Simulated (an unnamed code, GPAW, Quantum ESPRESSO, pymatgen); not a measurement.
# FeSe2 (Ferroselite): relaxed cells against the measured structure

A determination of FeSe2 (Ferroselite) (doi:10.3390/cryst8070289, 2018; from the Crystallography Open Database) has the symmetry Pnnm by its coordinates and, in the standard setting, a = 4.8040 Å, b = 5.7810 Å, c = 3.5817 Å; the temperature isn't stated. Of 2 other database entries left by a screen for date, conditions and known doubts (one for each paper, copies merged, outliers from papers on other subjects dropped), 2 agree within 0.3 % on the edges; their volumes differ by 0.0 to +0.2 %. The paper may order the axes otherwise. The calculations give a static lattice, without the thermal and zero-point expansion that the measured cell holds, so a cell somewhat smaller than measured can be the better one. How near does each level of theory come, and at what cost?

Program: the unnamed code. Level of theory: plane-wave DFT, scalar-relativistic, without spin-orbit coupling; levels PBEsol, LDA, PBEsol+U, r2SCAN, r2SCAN+rVV10 and PBEsol-D3(BJ), program as each step says. Results are calculated unless marked as measured.

**1. The starting structure**

It takes space group Pnnm (No. 58, orthorhombic). Conventional cell: a = 4.804 Å, b = 5.781 Å, c = 3.582 Å, α = 90.00°, β = 90.00°, γ = 90.00°. Fe has 6 Se at 2.37 to 2.38 Å nearest. Nearest to Se lie 3 Fe at 2.37 to 2.38 Å and 1 Se at 2.55 Å. Farther neighbours and most contacts between anions are not listed.

Coordinates:

```cif
data_structure
_symmetry_space_group_name_H-M 'Pnnm'
_symmetry_Int_Tables_number 58
_cell_length_a 4.8040
_cell_length_b 5.7810
_cell_length_c 3.5817
_cell_angle_alpha 90.000
_cell_angle_beta 90.000
_cell_angle_gamma 90.000
_cell_volume 99.47
loop_
_atom_site_label
_atom_site_type_symbol
_atom_site_symmetry_multiplicity
_atom_site_Wyckoff_symbol
_atom_site_fract_x
_atom_site_fract_y
_atom_site_fract_z
_atom_site_occupancy
Fe1 Fe 2 a 0.00000 0.00000 0.00000 1
Se1 Se 4 g 0.21350 0.36920 0.00000 1
```

**2. PBEsol, the base run**

The work starts with PBEsol at the base settings of this series. The cutoff is 420 eV.

Input file input.yaml:

```yaml
crystal:
  lattice:
    - [4.804, 0.0, 0.0]
    - [0.0, 5.781, 0.0]
    - [0.0, 0.0, 3.5817]
  atoms:
    - { symbol: Fe, position: [0.0, 0.0, 0.0], spin: 3.0 }
    - { symbol: Fe, position: [0.5, 0.5, 0.5], spin: 3.0 }
    - { symbol: Se, position: [0.2135, 0.3692, 0.0] }
    - { symbol: Se, position: [0.7865, 0.6308, 0.0] }
    - { symbol: Se, position: [0.7135, 0.1308, 0.5] }
    - { symbol: Se, position: [0.2865, 0.8692, 0.5] }
magnetization:
  spin_polarized: true
kpoints:
  mp_grid: { grid: [6, 5, 8] }
scf:
  occupations: { method: fermi_dirac, width: 0.05 }
hamiltonian:
  xc: pbesol
  pseudopotentials: { kind: paw, paw: { folder: soft_1 }, xc_functional: pbe }
relax:
  f_tol: 0.01
  max_steps: 60
  cell: { stress_tol: 0.02 }
output:
  forces: true
  stress: true
  write_density: true
  write_potential: true
  elf: true
  volumetric_format: npy
```

The run is started by

```console
$ dft run input.yaml --threads 4 --pin off --max-ram 10240MiB --backend cpu --events-out ev --progress --plain --runs-dir out
```

Numbers of over 12 decimals in the logs are rounded to 6 here.

What it wrote:

```text
Engine: dft, x86_64-unknown-linux-gnu
Pseudopotentials: kind: paw
Pseudopotential: Fe, paw, valence charge 16, recommended cutoff 420 eV (normal), soft_1/Fe.paw
Pseudopotential: Se, paw, valence charge 16, recommended cutoff 420 eV (normal), soft_1/Se.paw
Functional definition: PBEsol
  exchange = pbesol_x
  correlation = pbesol_c
Crystal: 6 atoms, lattice volume = 99.471 Å³
Basis set: ecut = 420 eV, 1925 PW (Γ), exchange–correlation on 72×80×48 points (8 copies of the dense FFT grid, shifted against one another)
Bands: 62, of which v1, the nominal top of the filled ones, is band 48 counted from 1 (47 counted from 0)
Symmetry: 8 space group operations
Space group: Pnnm (ITA 58), of the structure as read, at distance tolerance 4.6e-5 Å
Magnetic group: BNS 58.393 (UNI 491), of the structure as read, at distance tolerance 4.6e-5 Å
k-points: 60 of 240
Non-local potential: Fe, projectors of the file, l = 0: 3, l = 1: 2, l = 2: 3, l = 3: 1
Non-local potential: Se, projectors of the file, l = 0: 2, l = 1: 2, l = 2: 3, l = 3: 1
PAW form: soft (Blöchl's): semilocal exchange-correlation on the pseudo side does not see the compensation charge
PAW frozen core: Fe, regenerated for the run's functional, and the local potential with it (the file was generated under x = pbe(κ = 0.804, μ = 0.219515), c = pbe(β = 0.066725))
PAW frozen core: Se, regenerated for the run's functional, and the local potential with it (the file was generated under x = pbe(κ = 0.804, μ = 0.219515), c = pbe(β = 0.066725))
PAW one-centre angular grid: Fe, 590 points (default); XC on 64 Gauss nodes
PAW one-centre angular grid: Se, 590 points (default); XC on 64 Gauss nodes
Initial density: superposition of atomic densities (chi_scale 0.1, normalization cell, long waves kept (reshape's long-wave potential 0.00 eV rms))
Starting moments: Σ|m| = 6 μB on 2 of 6 sites
Initial wavefunctions: pseudopotential atomic-orbital guess
Functional: x = pbesol(κ = 0.804, μ = 0.123457), c = pbesol(β = 0.046)
SCF iter   1: F=—  HF=-30592.862891 eV  |F-HF|=—  |Δ(HF+E_count)|=         —  Δρ=5.38e-2 (↑2.69e-2 ↓5.38e-2)  dr2=8.39e0  dr2_m=4.20e-1  M=4.042 μB ∫|m|=5.308 μB  β_m=0.30  ethr=3.10e-3  ⟨swp⟩=5.8  Hψ=25682  notcnv=0  defer=15
Mixer restart at iter 1: flushing history
preconditioner: auto → Kerker (q_TF=auto, 2.712 Å⁻¹)  [metal: Δε(μ)=0.011 eV  Ē_g=10.465 eV  σ=0.050 eV  W_gap=0.06  n_scr=34 (ndim 8)  ℏωp=23.5 eV  f_vac=0.000  D(μ)=7.81/eV (n_scr^D=86)]
spin=Collinear: Kerker preconditioning applied to the charge; magnetization (m = ρ↑ − ρ↓) channel mixes plain (no charge-response kernel on spin).
SCF iter   2: F=—  HF=-30594.876892 eV  |F-HF|=—  |Δ(HF+E_count)|=    2.01e0  Δρ=4.17e-2 (↑2.39e-2 ↓4.17e-2)  dr2=4.31e0  dr2_m=5.00e-1  M=3.767 μB ∫|m|=5.065 μB  β_m=0.62  ethr=3.10e-3  ⟨swp⟩=3.0  Hψ=11264  notcnv=0  defer=715
SCF iter   3: F=—  HF=-30596.378367 eV  |F-HF|=—  |Δ(HF+E_count)|=    1.50e0  Δρ=4.17e-2 (↑9.58e-3 ↓4.17e-2)  dr2=2.85e0  dr2_m=4.44e-1  M=2.804 μB ∫|m|=4.189 μB  β_m=0.32  ethr=3.10e-3  ⟨swp⟩=2.9  Hψ=10649  notcnv=0  defer=716
SCF iter   4: F=—  HF=-30596.108898 eV  |F-HF|=—  |Δ(HF+E_count)|=   2.69e-1  Δρ=3.68e-2 (↑3.68e-2 ↓1.33e-2)  dr2=5.05e-1  dr2_m=4.76e-1  M=1.962 μB ∫|m|=3.360 μB  β_m=0.82  ethr=2.97e-3  ⟨swp⟩=3.0  Hψ=11606  notcnv=0  defer=733
SCF iter   5: F=—  HF=-30596.862863 eV  |F-HF|=—  |Δ(HF+E_count)|=   7.54e-1  Δρ=2.67e-2 (↑2.67e-2 ↓1.19e-2)  dr2=2.02e-1  dr2_m=3.25e-1  M=1.034 μB ∫|m|=2.386 μB  β_m=0.46  ethr=5.26e-4  ⟨swp⟩=3.5  Hψ=15861  notcnv=0  defer=722
SCF iter   6: F=—  HF=-30597.331696 eV  |F-HF|=—  |Δ(HF+E_count)|=         —  Δρ=3.96e-2 (↑3.85e-2 ↓3.96e-2)  dr2=1.57e-2  dr2_m=1.38e0  M=0.002 μB ∫|m|=0.236 μB  β_m=1.00  ethr=2.10e-4  ⟨swp⟩=3.2  Hψ=15054  notcnv=0  defer=722
Mixer restart at iter 6: flushing history
SCF iter   7: F=—  HF=-30597.251823 eV  |F-HF|=—  |Δ(HF+E_count)|=   7.99e-2  Δρ=1.42e-2 (↑7.93e-3 ↓1.42e-2)  dr2=5.06e-1  dr2_m=9.25e-3  M=0.001 μB ∫|m|=0.070 μB  β_m=0.91  ethr=5.21e-5  ⟨swp⟩=2.8  Hψ=15462  notcnv=0  defer=704
SCF iter   8: F=—  HF=-30597.407134 eV  |F-HF|=—  |Δ(HF+E_count)|=   1.55e-1  Δρ=1.40e-2 (↑1.40e-2 ↓1.18e-2)  dr2=3.78e-1  dr2_m=1.23e-3  M=0.000 μB ∫|m|=0.021 μB  β_m=0.60  ethr=5.21e-5  ⟨swp⟩=4.0  Hψ=17413  notcnv=0  defer=704
SCF iter   9: F=—  HF=-30597.270163 eV  |F-HF|=—  |Δ(HF+E_count)|=   1.37e-1  Δρ=1.94e-3 (↑1.94e-3 ↓1.65e-3)  dr2=1.25e-2  dr2_m=9.15e-4  M=0.000 μB ∫|m|=0.020 μB  β_m=0.81  ethr=5.21e-5  ⟨swp⟩=3.1  Hψ=16214  notcnv=0  defer=746
SCF iter  10: F=—  HF=-30597.262741 eV  |F-HF|=—  |Δ(HF+E_count)|=   7.42e-3  Δρ=1.97e-3 (↑1.97e-3 ↓1.73e-3)  dr2=9.23e-3  dr2_m=1.40e-5  M=0.000 μB ∫|m|=0.002 μB  β_m=0.90  ethr=1.30e-5  ⟨swp⟩=2.0  Hψ=10603  notcnv=0  defer=746
SCF iter  11: F=—  HF=-30597.265632 eV  |F-HF|=—  |Δ(HF+E_count)|=   2.89e-3  Δρ=1.04e-3 (↑1.04e-3 ↓8.77e-4)  dr2=2.84e-3  dr2_m=5.90e-6  M=0.000 μB ∫|m|=0.002 μB  β_m=0.85  ethr=9.62e-6  ⟨swp⟩=2.0  Hψ=12945  notcnv=0  defer=746
SCF iter  12: F=—  HF=-30597.265519 eV  |F-HF|=—  |Δ(HF+E_count)|=   1.13e-4  Δρ=1.33e-4 (↑8.89e-5 ↓1.33e-4)  dr2=2.36e-5  dr2_m=8.10e-6  M=0.000 μB ∫|m|=0.002 μB  β_m=0.93  ethr=2.95e-6  ⟨swp⟩=2.6  Hψ=13780  notcnv=0  defer=746
[...]
relax step   1: F+E_penalty+E_count = -30597.26552704 eV  Δ(F+E_penalty+E_count) = +0.000e0 eV  max|allowed force component| = 3.269e-1 eV/Å  Δτ_max = 0.0000 Å  P = -5.579 GPa  Ω = 99.471 Å³  (17 SCF iters, dr2 threshold 1.00e-7 eV, accepted)
[...]
relax step   2: F+E_penalty+E_count = -30597.35955354 eV  Δ(F+E_penalty+E_count) = -9.403e-2 eV  max|allowed force component| = 7.805e-2 eV/Å  Δτ_max = 0.0238 Å  P = -0.925 GPa  Ω = 95.875 Å³  energy of the carried Pulay correction = +1.419e-3 eV  (8 SCF iters, dr2 threshold 6.00e-7 eV, accepted)
[...]
relax step   3: F+E_penalty+E_count = -30597.36377969 eV  Δ(F+E_penalty+E_count) = -4.226e-3 eV  max|allowed force component| = 2.521e-2 eV/Å  Δτ_max = 0.0086 Å  P = +0.301 GPa  Ω = 95.035 Å³  energy of the carried Pulay correction = +1.757e-3 eV  (9 SCF iters, dr2 threshold 6.00e-7 eV, accepted)
[...]
relax step   4: F+E_penalty+E_count = -30597.36445482 eV  Δ(F+E_penalty+E_count) = -6.751e-4 eV  max|allowed force component| = 7.792e-3 eV/Å  Δτ_max = 0.0044 Å  P = +0.047 GPa  Ω = 95.239 Å³  energy of the carried Pulay correction = +1.675e-3 eV  (7 SCF iters, dr2 threshold 6.00e-7 eV, accepted)
[...]
relax step   5: F+E_penalty+E_count = -30597.36454442 eV  Δ(F+E_penalty+E_count) = -8.960e-5 eV  max|allowed force component| = 2.348e-3 eV/Å  Δτ_max = 0.0008 Å  P = -0.015 GPa  Ω = 95.271 Å³  energy of the carried Pulay correction = +1.662e-3 eV  (6 SCF iters, dr2 threshold 1.52e-7 eV, accepted)
[...]
relax step   6: F+E_penalty+E_count = -30597.36455109 eV  Δ(F+E_penalty+E_count) = -6.666e-6 eV  max|allowed force component| = 3.258e-4 eV/Å  Δτ_max = 0.0002 Å  P = +0.001 GPa  Ω = 95.262 Å³  energy of the carried Pulay correction = +1.666e-3 eV  (7 SCF iters, dr2 threshold 2.55e-9 eV, accepted)
[...]
relax step   7: F+E_penalty+E_count = -30597.36286583 eV  Δ(F+E_penalty+E_count) = +1.685e-3 eV  max|allowed force component| = 4.451e-4 eV/Å  Δτ_max = 0.0000 Å  P = +0.004 GPa  Ω = 95.262 Å³  stress off target by 5.65e-3 GPa  SCF on the basis re-selected at this cell (its energy is not comparable with the rows above)  (11 SCF iters)
basis re-selected at this cell: Δ(F+E_penalty+E_count) = +1.685e-3 eV, ΔP = +0.003 GPa vs the last step (what re-selecting the basis moved, of the pressure what is left beyond the Pulay correction that the steps carried, after the strain that the cell walked since its last selection, with what the two solves' SCF thresholds leave and, on support functions, any second-order correction that the steps lacked; it is no measure of the basis error at this ecutwfc). The dense FFT grid was sized anew with the basis: this SCF ran on 32×40×24 points, the steps before it on 36×40×24, so part of this shift can come from that change (see relax.cell in the input reference). [rest of the remark cut]
SCF converged after 11 iterations
Magnetization: 0.0000 μB (48.0000 up, 48.0000 down)
Absolute magnetization: 0.0000 μB (∫|ρ↑−ρ↓|, with the PAW one-centre terms)
Spin contamination: 0.0000 ħ² per cell (⟨S²⟩ above its minimum at these occupations)
Per-site moments (μB) at R_I (Å): [(1.904961316144767e-11, 0.960268), (1.9049339367329246e-11, 0.960268), (-4.047684485366593e-12, 0.960268), (-4.0473277924476215e-12, 0.960268), (-4.0472172740934305e-12, 0.960268), (-4.04753723809159e-12, 0.960268)]
Free energy (F): -30597.362866 eV
Harris-Foulkes:  -30597.362866 eV  (|F-HF|=2.18e-11)
Internal energy: -30597.362202 eV  (E = F + TS)
E sigma→0 (E₀):  -30597.362534 eV
Entropy (-TS):   -0.000664 eV (-0.111 meV/atom)
Fermi energy:    14.029152 eV
--- Per-component energies (eV) ---
  E_band       = -1796.620453
  E_kinetic    = 1119.745493
  E_local      = -14111.192809  (includes V_loc(G=0)·N_el)
  E_nonlocal   = -827.455499
  E_hartree    = 7041.978014
  E_xc         = -564.030727
  E_vxc        = -653.028464  (∫ρ·V_xc dr)
  E_paw        = -11048.039809  (= ΣΔE_a)
  E_vpaw       = -1408.641653  (= ΣTr[D̂ρ^β])
  E_aug_tail   = -0.003423  (compensation charges beyond the density's cutoff)
  E_ewald      = -12212.755653
  E_core_change = 4.392211  (= ΣΔE_core)
  E_smearing   = -0.000664  (= −TS)
  E_closure    = 0.000000  (closes the sum)
  Σ components = -30597.362866   (vs F -30597.362866, Δ=0.00e0)
--- Forces (eV/Å), atoms counted from 1 ---
  atom   1  Fe     0.00000000    -0.00000000     0.00000000
  atom   2  Fe     0.00000000     0.00000000     0.00000000
  atom   3  Se    -0.00002787    -0.00044509    -0.00000000
  atom   4  Se     0.00002787     0.00044509     0.00000000
  atom   5  Se    -0.00002787     0.00044509    -0.00000000
  atom   6  Se     0.00002787    -0.00044509     0.00000000
  max |Σ_I F_I| component: 6.31e-30 eV/Å
--- Stress (GPa, compression-positive) ---
        0.004036       0.000000      -0.000000
        0.000000       0.001863      -0.000000
       -0.000000      -0.000000       0.005651
  P = ⅓ Tr σ = 0.0039 GPa (0.039 kbar)
--- Band table (eV; the first three rows and the last of 120) ---
  k-point 0 ↑: bands = [... 44 lower, 12.9060, 12.9233, 13.1100, 13.3757, 14.7225, 14.9402, 16.4746, 16.7086, ... 10 higher]
  k-point 1 ↑: bands = [... 44 lower, 12.7837, 12.8442, 13.5060, 13.6283, 14.8053, 14.9708, 16.0383, 16.4998, ... 10 higher]
  k-point 2 ↑: bands = [... 44 lower, 12.7370, 12.8869, 13.5956, 13.6736, 14.9800, 15.0158, 15.0321, 16.0980, ... 10 higher]
  k-point 59 ↓: bands = [... 44 lower, 13.1645, 13.1645, 13.2698, 13.2698, 14.9550, 14.9550, 15.3430, 15.3430, ... 10 higher]
--- Relaxed structure (6 steps of the walk, 6 accepted, 1 SCFs on fresh bases) ---
  F+E_penalty+E_count = -30597.36286583 eV   max|allowed force component| = 4.451e-4 eV/Å   (the final SCF, on the basis selected at the relaxed cell)
  cell:  # Å, volume = 95.2617 Å³
    - [4.721791, 0, 0]
    - [0, 5.688902, -8.278798355498383e-18]
    - [0, -5.129246163274271e-18, 3.546360]
  atoms:
    - { symbol: Fe, position: [1.2788951521130705e-19, 0, 0] }
    - { symbol: Fe, position: [0.5, 0.5, 0.5] }
    - { symbol: Se, position: [0.218831, 0.366686, -2.2524668255476117e-19] }
    - { symbol: Se, position: [0.781169, 0.633314, 2.2524668255476175e-19] }
    - { symbol: Se, position: [0.718831, 0.133314, 0.5] }
    - { symbol: Se, position: [0.281169, 0.866686, 0.5] }
```

Wall time 27 s (4 threads of AMD EPYC 9R45 (Zen 5), shared host); peak memory 0.92 GiB.

The PAW files were generated with PBE; the program regenerates their frozen core and local potential for this functional.

Relaxation path:

```tsv
step	energy less that of the first step (eV)	largest force component (eV/Å)	pressure (GPa)	volume (Å³)
1	0.0000	0.3269	-5.58	99.47
2	-0.0940	0.0781	-0.93	95.87
3	-0.0983	0.0252	0.30	95.04
4	-0.0989	0.0078	0.05	95.24
5	-0.0990	0.0023	-0.01	95.27
6	-0.0990	0.0003	0.00	95.26
7*	-0.0973	0.0004	0.00	95.26
```

Relaxation steps marked * repeat the geometry before them on a plane-wave basis chosen anew for their cell, so energy and pressure can jump there.

The run keeps the 8 symmetry operations that it works with, so distortions that break them were not tested.

```tsv
conventional cell, symmetrised	before	after	change
a (Å)	4.804	4.722	-1.7 %
b (Å)	5.781	5.689	-1.6 %
c (Å)	3.582	3.546	-1.0 %
volume (Å³/atom)	16.58	15.88	-4.2 %
```

The atoms that moved most (Å, as changes of fractional coordinates times the final cell):

```tsv
atom	dx	dy	dz	length
Se4	-0.025	0.014	0.000	0.029
Se3	0.025	-0.014	0.000	0.029
Se5	0.025	0.014	0.000	0.029
Se6	-0.025	-0.014	0.000	0.029
```

The relaxed structure:

```
Fe Se
1.0
     4.72179    0.00000    0.00000
     0.00000    5.68890    0.00000
     0.00000    0.00000    3.54636
Fe Se
2 4
Direct
  0.00000 0.00000 0.00000
  0.50000 0.50000 0.50000
  0.21883 0.36669 0.00000
  0.78117 0.63331 0.00000
  0.71883 0.13331 0.50000
  0.28117 0.86669 0.50000
```

Conventional cell: a = 4.7218 Å (-1.71 %), b = 5.6889 Å (-1.59 %), c = 3.5464 Å (-0.99 %); volume 15.877 Å³ an atom; the starting moments died out.

PBEsol: volume error -4.2 %.

ELF in the ab plane at fractional z = 0.000, with atoms of Fe and Se within 0.2 Å of it. It is the smooth field of the valence electrons, not physical close to the nuclei.

Ten even steps from '_' (0.03) to '@' (0.88), each cell a mean:
```
%%**--......______..::::--**
==--::....________::==--..::
::::......______::++####++--
==::..________..++##%%%%%%##
**::__________--**##====##%%
**::..______..==##**..__==##
**========::..--**##==--++%%
##########++::::++##########
##%%**++**##++..::++********
##**::..==##**::....::::::==
####--..==##**::________..--
##%%%%######==..________..--
--**%%%%##++::________....::
::::--++++::________....::::
**--::::::..______..::::--++
@@**--::..________....::==%%
```
Columns run along a (4.7 Å), rows up along b (5.7 Å). Atoms in or near the plane, at fractional coordinates: Fe at (0.00, 0.00), Se at (0.22, 0.37), Se at (0.78, 0.63).

Valence density in the ab plane at fractional z = 0.000, with atoms of Fe and Se within 0.2 Å of it. It is the smooth field of the valence electrons, not physical close to the nuclei.

Values in e/Å³, 16 rows by 14 columns, each cell a mean:
```
19  9  2  0  0  0  0  0  0  0  0  1  3 13
 4  2  1  0  0  0  0  0  0  0  0  0  1  3
 1  0  0  0  0  0  0  0  0  0  0  1  1  1
 0  0  0  0  0  0  0  0  0  1  1  1  1  1
 0  0  0  0  0  0  0  0  0  2  8 12  4  1
 0  0  0  0  0  0  0  0  1  4 30 46 12  1
 0  0  0  0  0  0  0  0  1  2 12 18  5  1
 0  1  1  1  1  0  0  0  0  1  2  2  1  1
 1  1  4  8  3  1  0  0  0  0  0  0  0  0
 1  3 20 42 12  1  0  0  0  0  0  0  0  0
 1  2 16 32  9  1  0  0  0  0  0  0  0  0
 0  1  2  3  1  1  0  0  0  0  0  0  0  0
 0  1  1  1  0  0  0  0  0  0  0  0  0  0
 2  1  1  0  0  0  0  0  0  0  0  0  1  1
11  5  1  0  0  0  0  0  0  0  0  0  2  8
27 12  2  0  0  0  0  0  0  0  0  1  5 19
```
Columns run along a (4.7 Å), rows up along b (5.7 Å). Atoms in or near the plane, at fractional coordinates: Fe at (0.00, 0.00), Se at (0.22, 0.37), Se at (0.78, 0.63).

**3. LDA**

LDA binds too strongly as a rule, so it should give a small cell.

Edit input.yaml of step 2 so:

```diff
@@ -19,3 +19,3 @@
 hamiltonian:
-  xc: pbesol
+  xc: lda
   pseudopotentials: { kind: paw, paw: { folder: soft_1 }, xc_functional: pbe }
@@ -28,5 +28 @@
   stress: true
-  write_density: true
-  write_potential: true
-  elf: true
-  volumetric_format: npy
```

What it wrote:

```text
[...]
Crystal: 6 atoms, lattice volume = 99.471 Å³
Basis set: ecut = 420 eV, 1925 PW (Γ)
Bands: 62, of which v1, the nominal top of the filled ones, is band 48 counted from 1 (47 counted from 0)
Symmetry: 8 space group operations
[...]
k-points: 60 of 240
[...]
Starting moments: Σ|m| = 6 μB on 2 of 6 sites
[...]
- [0, -8.299489531453352e-18, 3.517141]
  atoms:
    - { symbol: Fe, position: [0, 0, 0] }
    - { symbol: Fe, position: [0.5, 0.5, 0.500000] }
    - { symbol: Se, position: [0.219339, 0.366199, -2.688784775377528e-19] }
    - { symbol: Se, position: [0.780661, 0.633801, 2.6887847753775336e-19] }
    - { symbol: Se, position: [0.719339, 0.133801, 0.500000] }
    - { symbol: Se, position: [0.280661, 0.866199, 0.500000] }
[key lines of the parts left out:]
SCF converged after 11 iterations
Magnetization: 0.0000 μB (48.0000 up, 48.0000 down)
Free energy (F): -30376.132395 eV
Fermi energy:    14.311822 eV
P = ⅓ Tr σ = 0.0012 GPa (0.012 kbar)
```

The job ended after 26 s (4 threads; peak memory 0.89 GiB; 99 s of CPU time).

Conventional cell: a = 4.6850 Å (-2.48 %), b = 5.6439 Å (-2.37 %), c = 3.5171 Å (-1.80 %); volume 15.500 Å³ an atom; the starting moments died out.

LDA: volume error -6.5 %, against -4.2 % for PBEsol; the edges move by 0.82 % at most.

(Continued in part 2 of 2.)

[Logs are printed without paths, hosts, clocks, repeated set-up lines and the standing remarks that a program may print on its own settings, such as how far it seeks lower states.]

[Hosts, paths, dates, database ids (printed as entryN), source tags and the programs' standing remarks are cut or masked in the printed files.]

[Quantum ESPRESSO's closing line is left out.]

[This study's Quantum ESPRESSO runs used version 7.5.]
